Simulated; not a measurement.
## Liquid Al2O3 at 3000 K (175 atoms): a reference run and its variants

Density of this cell: 2.78 g/cm³. The cell holds 175 atoms: 70 Al and 105 O. Cell: a = 12.870 Å, b = 12.870 Å, c = 12.870 Å, α = 90.0°, β = 90.0°, γ = 90.0°. 175 atoms (70 Al, 105 O) placed at random at 2.78 g/cm³, melted at 4500 K for 20 ps at fixed volume with the Morse and Coulomb pair potential with partial charges (Pedone, Malavasi, Menziani, Cormack and Segre, J. Phys. Chem. B 110, 11780 (2006)). Snapshot at the end of a hold of 20 ps at 3000 K and fixed volume. The starting density is a measured one.

Geometry: as in the input.

Reference run: Kohn-Sham DFT, PBE, PAW (set soft_2), plane waves, cutoff 420 eV, Γ point, fermi-dirac smearing of 0.025 eV.

| Quantity | Value |
| --- | --- |
| r.m.s. force component | 3.121 eV/Å |
| pressure | 8.141 GPa |
| gap (highest filled to lowest empty level) | 0.8319 eV |
| SCF cycles | 12 |
| time | 75 s on 4 threads of Arm Neoverse V2, shared host |

Variants, in no order:
A. functional PBEsol
B. support functions medium
C. charge +1 (spin polarised)
D. dispersion D3(BJ)

Q: Order the variants from the smallest to the largest r.m.s. change of the forces.

B, D, A, C.

| variant | Δ force, r.m.s. (meV/Å) | share of r.m.s. force (%) |
| --- | --- | --- |
| B. support functions medium | 1.10 | 0.0352 |
| D. dispersion D3(BJ) | 9.67 | 0.310 |
| A. functional PBEsol | 57.8 | 1.85 |
| C. charge +1 (spin polarised) | 99.6 | 3.19 |

[Hosts, paths, dates, database ids (printed as entryN), source tags and the programs' standing remarks are cut or masked in the printed files.]
